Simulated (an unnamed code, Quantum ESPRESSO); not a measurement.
## GaN (Fm-3m): what a setting does to the phonons

Wanted: convergence of the phonon frequencies of GaN (Fm-3m).

Calculated with Quantum ESPRESSO 7.5; DFT LDA, scalar-relativistic, plane waves, GBRV ultrasoft pseudopotentials.

Report form: the programs' logs are mostly left out.

## (1) Starting point

The structure is cubic, space group Fm-3m (No. 225). The conventional cell has a = 4.270 Å, b = 4.270 Å, c = 4.270 Å, α = 90.00°, β = 90.00°, γ = 90.00°. Nearest to Ga lie 6 N at 2.14 Å. N has 6 Ga at 2.14 Å nearest. Farther neighbours and most contacts between anions are not listed.

## (2) A first look

Before anything dear is run, a loose run with smearing shows whether this is a metal and how far the cell is from rest.

Contents of probe.in:

```
 &control
    calculation='scf',
    prefix='x',
    outdir='./tmp',
    pseudo_dir='./pseudo',
    tprnfor=.true.,
    tstress=.true.,
    verbosity='high',
 /
 &system
    ibrav=0,
    nat=2,
    ntyp=2,
    ecutwfc=45.0,
    ecutrho=270.0,
    occupations='smearing',
    smearing='gaussian',
    degauss=0.01,
 /
 &electrons
    conv_thr=1.0d-07,
    mixing_beta=0.7,
    electron_maxstep=100,
 /
ATOMIC_SPECIES
 Ga     69.7230  Ga.upf
 N      14.0070  N.upf
CELL_PARAMETERS angstrom
    -2.135235000    0.000000000    2.135235000
     0.000000000    2.135235000    2.135235000
    -2.135235000    2.135235000    0.000000000
ATOMIC_POSITIONS crystal
 Ga     0.000000000   0.000000000   0.000000000
 N      0.500000000   0.500000000   0.500000000
K_POINTS automatic
 8 8 8 0 0 0
```

On the command line:

```
OMP_NUM_THREADS=1 mpirun -n 4 pw.x -nk 4 -in probe.in > probe.out
```

The job ended after 2.2 s (4 MPI ranks of Arm Neoverse V1, shared host; 8.4 s of CPU time).

This step gave:

```
volume per atom   : 9.735 Å³
pressure          : -13.94 GPa
gap on the k-mesh : 0.2136 eV
```

A gap of 0.21 eV on this mesh is too small to trust, so smearing is kept; the start stands at -14 GPa.

## (3) Relaxation

Frequencies change by per cents with a per cent of volume, so the structure is first brought to rest at this level of theory.

Contents of relax.in:

```
 &control
    calculation='vc-relax',
    prefix='x',
    outdir='./tmp',
    pseudo_dir='./pseudo',
    tprnfor=.true.,
    tstress=.true.,
    forc_conv_thr=2.0d-05,
    etot_conv_thr=1.0d-07,
    nstep=40,
 /
 &system
    ibrav=0,
    nat=2,
    ntyp=2,
    ecutwfc=45.0,
    ecutrho=270.0,
    occupations='smearing',
    smearing='gaussian',
    degauss=0.002,
 /
 &electrons
    conv_thr=1.0d-11,
    mixing_beta=0.7,
    electron_maxstep=100,
 /
 &ions
 /
 &cell
    press_conv_thr=0.1,
 /
ATOMIC_SPECIES
 Ga     69.7230  Ga.upf
 N      14.0070  N.upf
CELL_PARAMETERS angstrom
    -2.135235000    0.000000000    2.135235000
     0.000000000    2.135235000    2.135235000
    -2.135235000    2.135235000    0.000000000
ATOMIC_POSITIONS crystal
 Ga     0.000000000   0.000000000   0.000000000
 N      0.500000000   0.500000000   0.500000000
K_POINTS automatic
 12 12 12 0 0 0
```

On the command line:

```
OMP_NUM_THREADS=1 mpirun -n 4 pw.x -nk 4 -in relax.in > relax.out
```

Wall time 16 s (4 MPI ranks).

Relaxation path:

```
step  energy less that of the first step (eV)  largest force (eV/Å)  pressure (GPa)  volume (Å³)
   1                                   0.0000                0.0000          -13.64        19.47
   2                                  -0.0512                0.0000            2.25        18.15
   3                                  -0.0523                0.0000           -0.26        18.32
   4                                  -0.0523                0.0000           -0.01        18.31
   5                                  -0.0523                0.0000            0.00        18.30
   6                                  -0.0453                0.0000           -0.20        18.30
```

```csv
"conventional cell, symmetrised",before,after,change
a (Å),4.270,4.184,-2.0 %
b (Å),4.270,4.184,-2.0 %
c (Å),4.270,4.184,-2.0 %
volume (Å³/atom),9.74,9.15,-6.0 %
```

The relaxed structure:

```
Ga N
1.0
    -2.09175    0.00000    2.09175
     0.00000    2.09175    2.09175
    -2.09175    2.09175    0.00000
Ga N
1 1
Direct
  0.00000 0.00000 0.00000
  0.50000 0.50000 0.50000
```

The last row of the table of steps is pw.x's closing run on a basis chosen anew for the final cell, so its energy can jump.

This step gave:

| Quantity | Value |
| --- | --- |
| volume per atom | 9.152 Å³ |
| pressure | -0.2020 GPa |
| gap on the k-mesh | 0.5731 eV |

The volume changes by -6.0 % from the cell with which this run began.

## (4) Self-consistent run for the response

Perturbation theory inherits every error of the wavefunctions, so the threshold is set near the limit of the arithmetic. Smearing stays on, as the first look found no gap above 0.3 eV.

Contents of scf.in:

```
 &control
    calculation='scf',
    prefix='x',
    outdir='./tmp',
    pseudo_dir='./pseudo',
    tprnfor=.true.,
    tstress=.true.,
 /
 &system
    ibrav=0,
    nat=2,
    ntyp=2,
    ecutwfc=45.0,
    ecutrho=270.0,
    occupations='smearing',
    smearing='gaussian',
    degauss=0.002,
 /
 &electrons
    conv_thr=1.0d-12,
    mixing_beta=0.7,
    electron_maxstep=100,
 /
ATOMIC_SPECIES
 Ga     69.7230  Ga.upf
 N      14.0070  N.upf
CELL_PARAMETERS angstrom
    -2.091751626    0.000000000    2.091751626
     0.000000000    2.091751626    2.091751626
    -2.091751626    2.091751626    0.000000000
ATOMIC_POSITIONS crystal
 Ga     0.000000000   0.000000000   0.000000000
 N      0.500000000   0.500000000   0.500000000
K_POINTS automatic
 12 12 12 0 0 0
```

On the command line:

```
OMP_NUM_THREADS=1 mpirun -n 4 pw.x -nk 4 -in scf.in > scf.out
```

Elapsed: 4.3 s, on 4 MPI ranks.

This step gave:

* pressure: -0.1980 GPa

The cell stands at -0.20 GPa, close enough for phonons.

## (5) Zone-centre response

At q = 0 one unit cell holds all displacements; symmetry groups them into irreducible representations that are solved one by one. With smeared occupations no response to a homogeneous field can be asked.

Contents of ph.in:

```
phonons
 &inputph
    prefix='x',
    outdir='./tmp',
    fildyn='g.dyn',
    tr2_ph=1.0d-18,
    alpha_mix(1)=0.4,
    nmix_ph=8,
 /
0.000000000 0.000000000 0.000000000
```

On the command line:

```
OMP_NUM_THREADS=1 mpirun -n 4 ph.x -nk 4 -in ph.in > ph.out
```

The job ended after 58 s (4 MPI ranks; 3.8 min of CPU time).

Numbers from this step:

| Item | Value |
| --- | --- |
| largest acoustic frequency at the zone centre before the sum rule | -10.07 cm⁻¹ |
| highest optical zone-centre mode (no LO-TO term) | 261.4 cm⁻¹ |
| lowest optical zone-centre mode | 261.4 cm⁻¹ |

The acoustic modes at Γ come out as far as 10.1 cm⁻¹ from zero, where they should vanish, a sizeable error of basis and grid.

## (6) Zone-centre analysis

A rigid shift of the crystal must cost nothing, but grids and finite bases break this; the acoustic sum rule is imposed before the matrix is diagonalised again.

Contents of dynmat.in:

```
 &input
    fildyn='g.dyn',
    asr='simple',
    fileig='dynmat.eig',
 /
```

On the command line:

```
dynmat.x -in dynmat.in > dynmat.out
```

The job ended after 0.45 s (1 thread).

Read from the output:

```yaml
highest_optical_zone_centre_mode_no_lo_to_term: 261.5 cm⁻¹
lowest_optical_zone_centre_mode: 261.5 cm⁻¹
```

Unit eigenvectors of the mass-weighted matrix after the sum rule; no LO-TO term. Modes at Γ, with each element's share of the kinetic energy:

```
mode  frequency (cm⁻¹)  symmetry  Ga %  N %
   1               0.0  acoustic    83   17
   2               0.0  acoustic    83   17
   3               0.0  acoustic    83   17
   4             261.5       T1u    17   83
   5             261.5       T1u    17   83
   6             261.5       T1u    17   83
```

Displacements in mode 5 (261.5 cm⁻¹), the largest set to 1:
```
Ga1  0.00  0.00 -0.20
N2   0.00  0.00  1.00
```

The rule moves no optical mode by more than 0.2 cm⁻¹.

## (7) Self-consistent run for the response, degauss 0.003 Ry

Smearing blurs the Fermi surface: a wide one hides Kohn anomalies, a narrow one needs more k-points.

scf.in: that of step 4 with these lines changed.

```diff
@@ -16,3 +16,3 @@
     smearing='gaussian',
-    degauss=0.002,
+    degauss=0.003,
  /
```

On the command line:

```
OMP_NUM_THREADS=1 mpirun -n 4 pw.x -nk 4 -in scf.in > scf.out
```

Elapsed: 4.3 s, on 4 MPI ranks.

## (8) Zone-centre response, degauss 0.003 Ry

It starts from a fresh copy of the ground state of step 7.

ph.in: that of step 5 with these lines changed.

```diff
@@ -4,3 +4,3 @@
     outdir='./tmp',
-    fildyn='g.dyn',
+    fildyn='s.dyn',
     tr2_ph=1.0d-18,
```

On the command line:

```
OMP_NUM_THREADS=1 mpirun -n 4 ph.x -nk 4 -in ph.in > ph.out
```

The job ended after 58 s (4 MPI ranks; 3.8 min of CPU time).

## (9) Ground state, degauss 0.006 Ry

scf.in: that of step 7 with these lines changed.

```diff
@@ -16,3 +16,3 @@
     smearing='gaussian',
-    degauss=0.003,
+    degauss=0.006,
  /
```

On the command line:

```
OMP_NUM_THREADS=1 mpirun -n 4 pw.x -nk 4 -in scf.in > scf.out
```

Elapsed: 4.3 s, on 4 MPI ranks; 17 s of CPU time.

## (10) Linear response at Γ, degauss 0.006 Ry

It starts from a fresh copy of the ground state of step 9.

ph.in is that of step 8.

On the command line:

```
OMP_NUM_THREADS=1 mpirun -n 4 ph.x -nk 4 -in ph.in > ph.out
```

Elapsed: 58 s, on 4 MPI ranks.

## (11) Self-consistent run for the response, degauss 0.01 Ry

scf.in: that of step 9 with these lines changed.

```diff
@@ -16,3 +16,3 @@
     smearing='gaussian',
-    degauss=0.006,
+    degauss=0.01,
  /
```

On the command line:

```
OMP_NUM_THREADS=1 mpirun -n 4 pw.x -nk 4 -in scf.in > scf.out
```

It took 4.3 s on 4 MPI ranks; 17 s of CPU time.

## (12) Zone-centre response, degauss 0.01 Ry

It starts from a fresh copy of the ground state of step 11.

ph.in is that of step 10.

On the command line:

```
OMP_NUM_THREADS=1 mpirun -n 4 ph.x -nk 4 -in ph.in > ph.out
```

The job ended after 58 s (4 MPI ranks; 3.8 min of CPU time).

The highest optical mode lies at 261.4 cm⁻¹, +0.0 from the run before.

## (13) Self-consistent run for the response, degauss 0.02 Ry

scf.in: that of step 11 with these lines changed.

```diff
@@ -16,3 +16,3 @@
     smearing='gaussian',
-    degauss=0.01,
+    degauss=0.02,
  /
```

On the command line:

```
OMP_NUM_THREADS=1 mpirun -n 4 pw.x -nk 4 -in scf.in > scf.out
```

Elapsed: 4.8 s, on 4 MPI ranks.

## (14) Linear response at Γ, degauss 0.02 Ry

It starts from a fresh copy of the ground state of step 13.

ph.in is that of step 12.

On the command line:

```
OMP_NUM_THREADS=1 mpirun -n 4 ph.x -nk 4 -in ph.in > ph.out
```

Elapsed: 58 s, on 4 MPI ranks.

The highest optical mode lies at 261.5 cm⁻¹, +0.2 from the run before.

## (15) Ground state, degauss 0.04 Ry

scf.in: that of step 13 with these lines changed.

```diff
@@ -16,3 +16,3 @@
     smearing='gaussian',
-    degauss=0.02,
+    degauss=0.04,
  /
```

On the command line:

```
OMP_NUM_THREADS=1 mpirun -n 4 pw.x -nk 4 -in scf.in > scf.out
```

Run time: 5 s. Hardware: 4 MPI ranks; 20 s of CPU time.

## (16) Linear response at Γ, degauss 0.04 Ry

It starts from a fresh copy of the ground state of step 15.

ph.in is that of step 14.

On the command line:

```
OMP_NUM_THREADS=1 mpirun -n 4 ph.x -nk 4 -in ph.in > ph.out
```

The job ended after 58 s (4 MPI ranks; 3.9 min of CPU time).

## (17) Ground state, degauss 0.08 Ry

scf.in: that of step 15 with these lines changed.

```diff
@@ -16,3 +16,3 @@
     smearing='gaussian',
-    degauss=0.04,
+    degauss=0.08,
  /
```

On the command line:

```
OMP_NUM_THREADS=1 mpirun -n 4 pw.x -nk 4 -in scf.in > scf.out
```

It took 5 s on 4 MPI ranks.

## (18) Zone-centre response, degauss 0.08 Ry

It starts from a fresh copy of the ground state of step 17.

ph.in is that of step 16.

On the command line:

```
OMP_NUM_THREADS=1 mpirun -n 4 ph.x -nk 4 -in ph.in > ph.out
```

The job ended after 59 s (4 MPI ranks; 3.9 min of CPU time).

## (19) The series together: degauss

No sum rule. Series, by row:

| degauss (Ry) | mode 1 (cm⁻¹) | mode 2 (cm⁻¹) | mode 3 (cm⁻¹) | mode 4 (cm⁻¹) | mode 5 (cm⁻¹) | mode 6 (cm⁻¹) | pressure (GPa) | CPU time (s) |
| --- | --- | --- | --- | --- | --- | --- | --- | --- |
| 0.003 | -10.1 | -10.1 | -10.1 | 261.4 | 261.4 | 261.4 | -0.2 | 246.7 |
| 0.006 | -10.11 | -10.11 | -10.11 | 261.4 | 261.4 | 261.4 | -0.2 | 247.2 |
| 0.01 | -10.12 | -10.12 | -10.12 | 261.4 | 261.4 | 261.4 | -0.2 | 247.6 |
| 0.02 | -10.36 | -10.36 | -10.36 | 261.5 | 261.5 | 261.5 | -0.16 | 252.5 |
| 0.04 | -10.29 | -10.29 | -10.29 | 262.4 | 262.4 | 262.4 | 0.08 | 251.4 |
| 0.08 | -10.16 | -10.16 | -10.16 | 265.5 | 265.5 | 265.5 | 1.31 | 255.7 |

Shifts of the modes along the series. Frequency less that of the narrowest smearing, optical mode 1 against degauss:

```csv
degauss (Ry),"frequency less that of the narrowest smearing, optical mode 1 (cm⁻¹)"
0.0030,0
0.0060,0
0.0100,0
0.0200,0.16
0.0400,1
0.0800,4.12
```

The optical modes lie up to 4.1 cm⁻¹ from the reference run of the series, and 0.00 cm⁻¹ in the run next to it. These are the frequencies of ph.x before the sum rule.

## (20) Ground state, cutoff 16 Ry

scf.in: that of step 17 with these lines changed.

```diff
@@ -12,7 +12,7 @@
     ntyp=2,
-    ecutwfc=45.0,
-    ecutrho=270.0,
+    ecutwfc=16.0,
+    ecutrho=96.0,
     occupations='smearing',
     smearing='gaussian',
-    degauss=0.08,
+    degauss=0.002,
  /
```

On the command line:

```
OMP_NUM_THREADS=1 mpirun -n 4 pw.x -nk 4 -in scf.in > scf.out
```

It took 1.6 s on 4 MPI ranks; 6 s of CPU time.

## (21) Zone-centre response, cutoff 16 Ry

Energy, stress and frequencies converge at unlike rates, so the cutoff is scanned on the frequencies themselves.

It starts from a fresh copy of the ground state of step 20.

ph.in is that of step 18.

On the command line:

```
OMP_NUM_THREADS=1 mpirun -n 4 ph.x -nk 4 -in ph.in > ph.out
```

It took 9.9 s on 4 MPI ranks; 39 s of CPU time.

## (22) Self-consistent run for the response, cutoff 22 Ry

scf.in: that of step 20 with these lines changed.

```diff
@@ -12,4 +12,4 @@
     ntyp=2,
-    ecutwfc=16.0,
-    ecutrho=96.0,
+    ecutwfc=22.0,
+    ecutrho=132.0,
     occupations='smearing',
```

On the command line:

```
OMP_NUM_THREADS=1 mpirun -n 4 pw.x -nk 4 -in scf.in > scf.out
```

The job ended after 2.8 s (4 MPI ranks; 11 s of CPU time).

## (23) Zone-centre response, cutoff 22 Ry

It starts from a fresh copy of the ground state of step 22.

ph.in is that of step 21.

On the command line:

```
OMP_NUM_THREADS=1 mpirun -n 4 ph.x -nk 4 -in ph.in > ph.out
```

Run time: 28 s. Hardware: 4 MPI ranks; 1.9 min of CPU time.

## (24) Self-consistent run for the response, cutoff 29 Ry

scf.in: that of step 22 with these lines changed.

```diff
@@ -12,4 +12,4 @@
     ntyp=2,
-    ecutwfc=22.0,
-    ecutrho=132.0,
+    ecutwfc=29.0,
+    ecutrho=174.0,
     occupations='smearing',
```

On the command line:

```
OMP_NUM_THREADS=1 mpirun -n 4 pw.x -nk 4 -in scf.in > scf.out
```

Wall time 2.3 s (4 MPI ranks); 8.8 s of CPU time.

## (25) Linear response at Γ, cutoff 29 Ry

It starts from a fresh copy of the ground state of step 24.

ph.in is that of step 23.

On the command line:

```
OMP_NUM_THREADS=1 mpirun -n 4 ph.x -nk 4 -in ph.in > ph.out
```

The job ended after 22 s (4 MPI ranks).

## (26) Ground state, cutoff 36 Ry

scf.in: that of step 24 with these lines changed.

```diff
@@ -12,4 +12,4 @@
     ntyp=2,
-    ecutwfc=29.0,
-    ecutrho=174.0,
+    ecutwfc=36.0,
+    ecutrho=216.0,
     occupations='smearing',
```

On the command line:

```
OMP_NUM_THREADS=1 mpirun -n 4 pw.x -nk 4 -in scf.in > scf.out
```

Run time: 4.4 s. Hardware: 4 MPI ranks.

## (27) Zone-centre response, cutoff 36 Ry

It starts from a fresh copy of the ground state of step 26.

ph.in is that of step 25.

On the command line:

```
OMP_NUM_THREADS=1 mpirun -n 4 ph.x -nk 4 -in ph.in > ph.out
```

Run time: 56 s. Hardware: 4 MPI ranks.

The highest optical mode lies at 260.6 cm⁻¹, -2.0 from the run before.

## (28) Linear response at Γ, cutoff 45 Ry

It starts from a fresh copy of the ground state of step 4.

ph.in is that of step 27.

Run time: 59 s. Hardware: 4 MPI ranks; 3.9 min of CPU time.

The highest optical mode lies at 261.4 cm⁻¹, +0.8 from the run before.

(Continued in part 2 of 2.)

[Host names and launcher messages were left out of these logs when they were recorded.]

[Logs are printed without paths, hosts, clocks, repeated set-up lines and the standing remarks that a program may print on its own settings, such as how far it seeks lower states.]

[Hosts, paths, dates, database ids (printed as entryN), source tags and the programs' standing remarks are cut or masked in the printed files.]
